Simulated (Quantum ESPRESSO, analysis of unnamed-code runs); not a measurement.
**Migration in Li2O (Fm-3m): V_Li hop (2.3 Å), charge −1 (Quantum ESPRESSO)**

The cell holds 80 atoms: 53 Li and 27 O. Its edges and angles: a = 9.719 Å, b = 9.719 Å, c = 9.719 Å, α = 60.0°, β = 60.0°, γ = 60.0°. It derives from Li2O (space group Fm-3m). Nearest the centre at fractional (0.167, 0.667, 0.667): Li25 at 0.90 Å, O53 at 1.72 Å, O26 at 1.72 Å, Li21 at 2.36 Å, Li15 at 2.36 Å, Li75 at 2.36 Å, Li69 at 2.36 Å, Li43 at 2.57 Å. The cell carries charge −1.

| Property | Result |
| --- | --- |
| method | Quantum ESPRESSO plane-wave DFT, PBEsol, GBRV 1.5 PBEsol potentials; relaxation of all atoms of a defect supercell at fixed charge in a uniform background (and 1 further level or step) |
| program | Quantum ESPRESSO 7.5 |
| settings of one run | cutoff 544.228 eV, 165 bands, potential files O: o_pbesol_v1.2.uspp.F.UPF, Li: li_pbesol_v1.4.uspp.F.UPF, valence O: 6.0, Li: 3.0 e, potential kinds O: us, Li: us, k points zone centre |
| cost | 3 runs, 11 min in all on 8 MPI ranks of Intel Xeon 6975P-C (Granite Rapids), shared host (the runs of this entry) |
| notes | The cell carries charge −1 in a uniform background. |
| barrier forward | 0.25 eV |
| barrier backward | 0.25 eV |
| end less start | 0.00 eV |
| hop length | 1.81 Å |
| band iterations, as the log counts them | 8 |

The top of the band lies 0.25 eV above the start and 0.25 eV above the end, which are alike in energy and neighbours. With an assumed prefactor of 1e13 per second it gives one hop a second along this one path at about 100 K; whether such hops link up through the crystal wasn't checked.

[Hosts, paths, dates, database ids (printed as entryN), source tags and the programs' standing remarks are cut or masked in the printed files.]
